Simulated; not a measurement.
## ThSb (Fm-3m) (64 atoms): a reference run and its variants

The cell holds 64 atoms: 32 Th and 32 Sb. Its edges and angles: a = 12.636 Å, b = 12.636 Å, c = 12.636 Å, α = 90.0°, β = 90.0°, γ = 90.0°. It derives from ThSb (Fm-3m), repeated 2×2×2. ThSb, space group Fm-3m, structure from the Crystallography Open Database, 2 x 2 x 2 conventional cells; every coordinate displaced by a Gaussian of 0.04 Å.

Geometry: as built.

Reference run: Kohn-Sham DFT, PBE, PAW (set soft_2), plane waves, cutoff 420 eV, Γ point, gaussian smearing of 0.025 eV.

- r.m.s. force component: 0.3506 eV/Å
- pressure: 2.484 GPa
- spacing of highest filled and lowest empty level: 0.0112 eV
- SCF cycles: 9
- time: 51 s on 4 threads of Arm Neoverse V2, shared host

Variants, in no order:
A. cutoff 200 eV
B. k-mesh 2×2×2
C. support functions low
D. cutoff 350 eV
E. functional BLYP

Q: Order the variants from the smallest to the largest r.m.s. change of the forces.

D, C, E, B, A.

```
                 variant  Δ force, r.m.s. (meV/Å)  share of r.m.s. force (%)
        D. cutoff 350 eV                     0.35                     0.0997
C. support functions low                    0.646                      0.184
      E. functional BLYP                     15.1                       4.32
         B. k-mesh 2×2×2                     70.1                       20.0
        A. cutoff 200 eV                      172                       49.0
```

[Logs are printed without paths, hosts, clocks, repeated set-up lines and the standing remarks that a program may print on its own settings, such as how far it seeks lower states.]

[Hosts, paths, dates, database ids (printed as entryN), source tags and the programs' standing remarks are cut or masked in the printed files.]
